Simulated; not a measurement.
## The hydrogen interstitial H_i (4-fold void) in MgS (F-43m) at charge −1

Wanted: the geometry of H_i (4-fold void) at charge −1 in MgS (F-43m), and the states that it brings. We take a cell of 72 host atoms with 1 H put in.

Main program and level: unnamed code; plane-wave PAW DFT, PBEsol; relaxation and single points of a defect supercell at fixed charge in a uniform background.

This is a report of a sequence of runs, with most program output left out.

**1. Starting point**

The cell holds 73 atoms: 36 Mg, 36 S and 1 H. Cell: a = 11.989 Å, b = 11.989 Å, c = 15.985 Å, α = 60.0°, β = 60.0°, γ = 60.0°. It derives from MgS (space group F-43m). Nearest the centre at fractional (0.250, 0.250, 0.688): H73 at 0.00 Å, Mg37 at 2.45 Å, Mg39 at 2.45 Å, Mg15 at 2.45 Å, Mg31 at 2.45 Å, S30 at 2.83 Å, S14 at 2.83 Å, S8 at 2.83 Å. The cell carries charge −1.

Coordinates:

The host's dielectric constants go in as inputs: 4.14 for the electrons alone, 6.69 with the ions, computed on the host (DFPT, PBEsol).

The cell's shortest repeat is 12.0 Å.

**2. Relaxation, PBEsol**

Random displacements of about 0.03 Å break the site symmetry at the start, so that the relaxation can reach a distorted minimum if there is one. Forces are taken at one point at (¼, ¼, ¼). The cell holds 1 electron more than the neutral one, with a uniform background that keeps it neutral on the whole.

File qm1.relax/input.yaml:

```yaml
crystal:
  lattice:
    - [0.0, 2.8257662, 2.8257662]
    - [2.8257662, 0.0, 2.8257662]
    - [2.8257662, 2.8257662, 0.0]
  atoms:
    - { symbol: Mg, position: [0.0, 0.0, 0.0] }
    - { symbol: S, position: [0.25, 0.25, 0.25] }
  supercell: [3, 3, 4]
  defects: [{ interstitial: { symbol: H, position: [0.25, 0.25, 0.6875] } }]
total_charge: -1
basis:
  ecutwfc: 420
  xc_grid: 2
hamiltonian:
  xc: pbesol
kpoints:
  mp_grid: { grid: [1, 1, 1], shift: [0.25, 0.25, 0.25] }
scf:
  occupations: { method: fixed }
  max_iter: 60
output:
  forces: true
  charged_corrections: { epsilon: 4.14, static_epsilon: 6.69 }
relax:
  f_tol: 0.03
  max_steps: 80
  random_displacement: { amplitude: 0.03, seed: 612 }
checkpoint:
  write: "../qm1.relax.run"
  compress: false
  write_wavefunctions: true
  write_every: 100000
```

Launch:

```console
dft run input.yaml --threads 4 --pin off --max-ram 6594MiB --backend cpu --events-out ev --progress --plain --runs-dir out
```

The job ended after 1.7 min (4 threads of Arm Neoverse V2, shared host; peak memory 3.2 GiB).

The steps of the relaxation:

| step | energy less that of the first step (eV) | largest force component (eV/Å) |
| --- | --- | --- |
| 1 | 0.0000 | 0.9017 |
| 2 | -1.1406 | 0.4803 |
| 3 | -1.3785 | 0.0887 |
| 4 | -1.3866 | 0.0333 |
| 5 | -1.3880 | 0.0098 |

The atoms that moved most (Å, from the sites as typed, ahead of the random displacement, the mean shift of all atoms taken out):

| atom | dx | dy | dz | length |
| --- | --- | --- | --- | --- |
| Mg37 | 0.205 | 0.205 | -0.207 | 0.356 |
| Mg39 | -0.178 | -0.178 | -0.184 | 0.311 |
| Mg31 | 0.176 | -0.171 | 0.169 | 0.298 |
| Mg15 | -0.170 | 0.177 | 0.168 | 0.297 |
| S36 | 0.093 | 0.093 | -0.116 | 0.176 |
| S8 | 0.010 | 0.011 | -0.133 | 0.134 |
| S32 | 0.008 | 0.133 | -0.016 | 0.134 |
| S16 | 0.132 | 0.008 | -0.016 | 0.133 |

The largest force component ends at 0.0098 eV/Å, within the tolerance of 0.03 eV/Å. The energy fell by 1.39 eV, counted from the randomly displaced start.

Neighbours of H73 at the end:

| atom | distance (Å) |
| --- | --- |
| Mg37 | 2.098 |
| Mg39 | 2.131 |
| Mg31 | 2.147 |
| Mg15 | 2.149 |
| S32 | 2.952 |
| S16 | 2.953 |
| S30 | 2.955 |
| S14 | 2.956 |
| S8 | 2.957 |
| S38 | 2.961 |

**3. Levels and charges at this geometry**

This run also reports how far each state near the gap is spread.

File qm1.point/input.yaml:

```yaml
crystal:
  checkpoint: "../qm1.relax.run"
  host: checkpoint
total_charge: -1
basis:
  ecutwfc: 420
  xc_grid: 2
hamiltonian:
  xc: pbesol
kpoints:
  mp_grid: { grid: [1, 1, 1], shift: [0.25, 0.25, 0.25] }
scf:
  occupations: { method: fixed }
  max_iter: 60
output:
  forces: true
  eigenvalues: true
  charged_corrections:
    epsilon: 4.14
    static_epsilon: 6.69
    defect_position: [0.25, 0.25, 0.6875]
  eigenstates: { localisation: true }
  populations: true
  band_densities: [{ bands: [v1, v1] }, { bands: [c1, c1] }]
  write_density: true
  write_potential: true
  volumetric_format: npy
checkpoint:
  read: "../qm1.relax.run"
  write: "../qm1.point.run"
  compress: false
  write_wavefunctions: false
  write_every: 100000
```

Run time: 25 s. Hardware: 4 threads; peak memory 3 GiB.

States next to the filling edge at the first k-point, on the run's own zero (eigenstates.tsv). The participation number counts the atoms that a state is spread over, of 73; bands count from 0.

| spin | band | energy (eV) | occupation | participation | largest share on | share |
| --- | --- | --- | --- | --- | --- | --- |
| both | 283 | 2.990 | 2.00 | 25.2 | S32 | 0.08 |
| both | 284 | 3.027 | 2.00 | 24.4 | S30 | 0.10 |
| both | 285 | 3.064 | 2.00 | 12.4 | S40 | 0.20 |
| both | 286 | 3.190 | 2.00 | 21.6 | S36 | 0.12 |
| both | 287 | 3.222 | 2.00 | 12.2 | S48 | 0.16 |
| both | 288 | 3.806 | 2.00 | 5.8 | H73 | 0.38 |
| both | 289 | 6.784 | 0.00 | 70.2 | Mg5 | 0.02 |
| both | 290 | 7.307 | 0.00 | 54.8 | Mg67 | 0.03 |
| both | 291 | 7.456 | 0.00 | 61.6 | Mg71 | 0.03 |
| both | 292 | 7.514 | 0.00 | 65.3 | Mg11 | 0.02 |
| both | 293 | 7.616 | 0.00 | 65.3 | Mg7 | 0.02 |

Under PBEsol at one point at (¼, ¼, ¼), the highest filled state is spread over 6 of 73 atoms, and the lowest empty one, 2.98 eV above it, is spread over 70 of 73 atoms.

Valence electrons by atom (Löwdin), nearest atoms first, with the excess over far atoms of the same element, which can also hold differences between inequivalent host sites (the log counts sites from 0):

| atom | distance from the centre (Å) | electrons | excess |
| --- | --- | --- | --- |
| H73 | 0.01 | 1.708 | - |
| Mg37 | 2.09 | 8.582 | -0.014 |
| Mg39 | 2.14 | 8.582 | -0.014 |
| Mg15 | 2.15 | 8.583 | -0.013 |
| Mg31 | 2.15 | 8.583 | -0.013 |
| S14 | 2.94 | 7.293 | 0.006 |
| S30 | 2.95 | 7.293 | 0.006 |
| S38 | 2.96 | 7.294 | 0.007 |

Smooth density of the highest filled band in the ac plane at fractional y = 0.250, through the centre, with atoms of H within 0.45 Å of it.

Ten steps, logarithmic in the rise over the least value, from '0' (0.00 × 1e-1 Å⁻³) to '9' (6.81 × 1e-1 Å⁻³), each cell a mean:
```
0000000000000000000000000000000000
0000000000000000000000000000000000
0000000000000000000000000000000000
0000000000000000000000000000000000
0000000000000000000000000000000000
0000134432100000000000000000000000
0000246787520000000000000000000000
0000135899752000000000000000000000
0000002467653100000000000000000000
0000000012332000000000000000000000
0000000000000000000000000000000000
0000000000000000000000000000000000
0000000000000000000000000000000000
0000000000000000000000000000000000
0000000000000000000000000000000000
0000000000000000000000000000000000
0000000000000000000000000000000000
0000000000000000000000000000000000
0000000000000000000000000000000000
0000000000000000000000000000000000
0000000000000000000000000000000000
0000000000000000000000000000000000
0000000000000000000000000000000000
0000000000000000000000000000000000
```
Columns run along a (12.0 Å), rows up along c (16.0 Å). Atoms in or near the plane, at fractional coordinates: H at (0.25, 0.69).

Smooth density of the lowest empty band in the ac plane at fractional y = 0.250, through the centre, with atoms of H within 0.45 Å of it.

Values in units of 1e-3 Å⁻³, 13 rows by 16 columns, each cell a mean:
```
1.9 1.4 1.5 1.6 1.8 1.7 1.5 2.2 2.9 3.1 2.8 1.8 1.7 2.1 2.4 2.4
1.4 0.8 0.7 1.1 1.5 1.3 0.8 0.7 1.5 2.6 2.5 1.4 0.7 0.9 1.6 2.0
1.0 0.3 0.1 0.2 0.5 0.9 1.1 0.9 0.9 1.5 1.7 1.2 0.8 0.7 1.2 1.7
1.5 0.4 0.3 1.7 1.6 0.3 0.9 1.8 1.8 1.8 1.8 1.3 1.3 1.5 1.7 2.1
1.6 0.9 0.3 0.8 2.0 0.4 0.3 0.9 1.7 2.0 1.7 1.1 0.9 1.2 1.7 2.0
1.3 1.1 0.7 0.5 0.3 0.1 0.2 0.6 1.2 1.8 1.6 1.1 0.9 1.0 1.5 1.7
1.6 1.4 1.6 1.5 1.4 1.1 1.1 1.5 1.9 2.3 2.2 1.4 1.9 2.5 2.8 2.7
2.3 1.4 1.3 1.6 1.6 1.2 0.8 0.9 1.7 2.4 2.4 1.8 1.6 2.3 3.1 3.2
1.8 0.9 0.6 0.9 1.5 1.3 0.9 0.6 0.9 1.8 2.0 1.4 0.8 0.9 1.8 2.4
1.4 1.2 1.1 1.2 1.5 1.4 1.6 2.1 2.1 2.2 1.9 1.1 1.3 1.4 1.9 2.2
2.3 1.5 1.4 1.6 1.6 1.5 1.5 2.0 2.5 2.6 2.1 1.4 1.2 1.8 2.5 2.8
2.0 1.1 0.7 1.0 1.4 1.2 0.8 0.6 1.1 1.8 1.7 1.0 0.6 1.0 2.0 2.6
1.3 1.2 1.1 1.2 1.5 1.1 1.1 1.4 1.6 1.9 1.6 1.1 1.3 1.5 2.0 2.1
```
Columns run along a (12.0 Å), rows up along c (16.0 Å). Atoms in or near the plane, at fractional coordinates: H at (0.25, 0.69).

Valence density in the ac plane at fractional y = 0.250, through the centre, with atoms of H within 0.45 Å of it. It is the smooth field of the valence electrons, not physical close to the nuclei.

Ten steps, logarithmic in the rise over the least value, from '0' (0.0 e/Å³) to '9' (1.2 e/Å³), each cell a mean:
```
3444321001234543210012344443210012
2233321000012333211000123333210001
1223322111112233322111112333321111
3333333222333333333333333333333233
5543333334555433333334554433333334
5775444444577543222224566543222234
3455456787555543210012344443210012
1233346899754333210000123332210000
1223333567654333221111112333221111
3333333334554333333223333333333233
5543322234677533222334555433333345
6654321123466643211223566543222234
4444321001234443210012344443210112
2233321000012333211000123333210001
1223332111112333332111112333221111
3333333323333333333333333333333333
5543333333455433333334554433333345
6654322223456653221224566543212234
4444321001234443210012344443210012
2233321000012333210000123333210001
1223332111112233322111122333321111
3333333323333333333233333333333333
5543333333455433333334554433333345
6654321123456653222224566543212234
```
Columns run along a (12.0 Å), rows up along c (16.0 Å). Atoms in or near the plane, at fractional coordinates: H at (0.25, 0.69).

**4. One more run at this charge**

The same structure is run with another model, to see what that does to the forces and levels; the change is named below.

File qm1.try0/input.yaml:

```yaml
crystal:
  lattice:
    - [0.0, 8.4772986, 8.4772986]
    - [8.4772986, 0.0, 8.4772986]
    - [11.3030648, 11.3030648, 0.0]
  atoms:
    - { symbol: Mg, position: [-0.00261835, -0.00310559, 0.0040729] }
    - { symbol: S, position: [0.08356815, 0.08303638, 0.06290384] }
[... 5 atom lines left out ...]
    - { symbol: S, position: [0.075525, 0.075043, 0.81971915] }
[... 5 atom lines left out ...]
    - { symbol: S, position: [0.07537178, 0.42392391, 0.55792466] }
    - { symbol: Mg, position: [0.0304059, 0.32239464, 0.74324367] }
    - { symbol: S, position: [0.07507627, 0.42262039, 0.81980323] }
[... 6 atom lines left out ...]
    - { symbol: Mg, position: [-0.00151284, 0.66824234, 0.75088052] }
[... 6 atom lines left out ...]
    - { symbol: S, position: [0.42438278, 0.07499914, 0.55786856] }
    - { symbol: Mg, position: [0.322869, 0.03002621, 0.74317949] }
    - { symbol: S, position: [0.42314574, 0.07459582, 0.81980305] }
[... 4 atom lines left out ...]
    - { symbol: Mg, position: [0.32115287, 0.32073142, 0.52770618] }
    - { symbol: S, position: [0.42456587, 0.42409939, 0.5570621] }
    - { symbol: Mg, position: [0.32252679, 0.32207866, 0.74281064] }
[... 33 atom lines left out ...]
    - { symbol: H, position: [0.24997317, 0.24940335, 0.68848347] }
  host:
    repeats: [3, 3, 4]
    atoms:
      - { symbol: Mg, position: [0.0, 0.0, 0.0] }
      - { symbol: S, position: [0.25, 0.25, 0.25] }
total_charge: -1
basis:
  ecutwfc: 420
  xc_grid: 2
hamiltonian:
  xc: pbe
kpoints:
  mp_grid: { grid: [1, 1, 1], shift: [0.0, 0.0, 0.0] }
scf:
  occupations: { method: tetrahedron_uncorrected }
  max_iter: 60
output:
  forces: true
  eigenvalues: true
  charged_corrections:
    epsilon: 4.14
    static_epsilon: 6.69
    defect_position: [0.25, 0.25, 0.6875]
```

It took 14 s on 4 threads; peak memory 1.9 GiB.

The change under test: scf.occupations.method = "tetrahedron_uncorrected" (was "fixed"), kpoints.mp_grid.shift = [0.0, 0.0, 0.0] (was [0.25, 0.25, 0.25]) and hamiltonian.xc = "pbe" (was "pbesol"). Keys that steer the run, such as step limits, occupations and the start, can differ too, as the input shows.

With another functional, other potentials or another cell content the total energies don't compare. The largest force component is 0.026 eV/Å, against 0.010 at the end of the first run.

**5. A variation**

The first relaxation is repeated from another random start, with a change in its input.

File qm1.try1/input.yaml:

```yaml
crystal:
  lattice:
    - [0.0, 2.8257662, 2.8257662]
    - [2.8257662, 0.0, 2.8257662]
    - [2.8257662, 2.8257662, 0.0]
  atoms:
    - { symbol: Mg, position: [0.0, 0.0, 0.0] }
    - { symbol: S, position: [0.25, 0.25, 0.25] }
  supercell: [3, 3, 4]
  defects: [{ interstitial: { symbol: H, position: [0.25, 0.25, 0.6875] } }]
total_charge: -1
basis:
  ecutwfc: 420
  xc_grid: 2
hamiltonian:
  xc: pbesol
kpoints:
  mp_grid: { grid: [1, 1, 1], shift: [0.25, 0.25, 0.25] }
scf:
  occupations: { method: fixed }
  max_iter: 60
output:
  forces: true
  charged_corrections:
    epsilon: 4.14
    static_epsilon: 6.69
    defect_position: [0.25, 0.25, 0.6875]
relax:
  f_tol: 0.1
  max_steps: 40
  random_displacement: { amplitude: 0.03, seed: 713 }
```

Wall time 96 s (4 threads); peak memory 3 GiB; 6.2 min of CPU time.

The run converged with other settings, drawn as a test and not checked for convergence; the results below rest on the first set.

What was changed: loose forces.

Its energy stands 0.006 eV above that of the sound run.

From the caveats of place-levels on the PBEsol run of this state at one point at (¼, ¼, ¼), each cut to its opening words:

- charge −1: how wide its charge is, is not read beside other atoms or cores, and a band state would take no correction

**6. What came out**

```json
{"charge": "−1", "total moment": "none, the run has no spin polarisation", "energy gained in the first finished relaxation of this state as set up": "1.39 eV, from the start as set up", "largest displacement from the places given at the start": "0.36 Å", "neighbours of H73": "Mg 2.10, Mg 2.13, Mg 2.15, Mg 2.15, S 2.95, S 2.95, S 2.95, S 2.96, S 2.96, S 2.96 Å", "correction by place-levels, image charge and alignment (PBEsol)": "0.23 eV", "highest filled state at the first k-point": "spread over 6 of 73 atoms", "lowest empty state at the first k-point": "2.98 eV above it, spread over 70 of 73 atoms"}
```

What this shows: At charge −1 the cell relaxes by 1.39 eV from its start (a figure that depends in part on that start) in its first finished relaxation; after the last one (PBEsol) atoms stand up to 0.36 Å from the places given at the start; at the first k-point the highest filled state is spread over 6 of 73 atoms and the lowest empty one lies 2.98 eV above it. place-levels (PBEsol) holds charge −1 at 0 μB, and puts (0/−1) at 1.24 eV (no change of the lowest state) above the valence top, with a gap of 3.32 eV. The energy fell by 1.388 eV from the randomly displaced start; against the sites as typed, Mg37 ends farthest off, by 0.36 Å, once the mean shift is taken out. Keep in mind: one k-point off the zone centre stands for the whole zone; PBEsol makes the gap too small and tends to spread out bound carriers.

[Logs are printed without paths, hosts, clocks, repeated set-up lines and the standing remarks that a program may print on its own settings, such as how far it seeks lower states.]

[Hosts, paths, dates, database ids (printed as entryN), source tags and the programs' standing remarks are cut or masked in the printed files.]

[A defect's name tells the site on which it was built; relaxed atoms can leave that site.]

[For some hosts the program warned that the k-mesh of the response run may be too coarse for force constants and the static dielectric constant; such warnings are not shown here.]
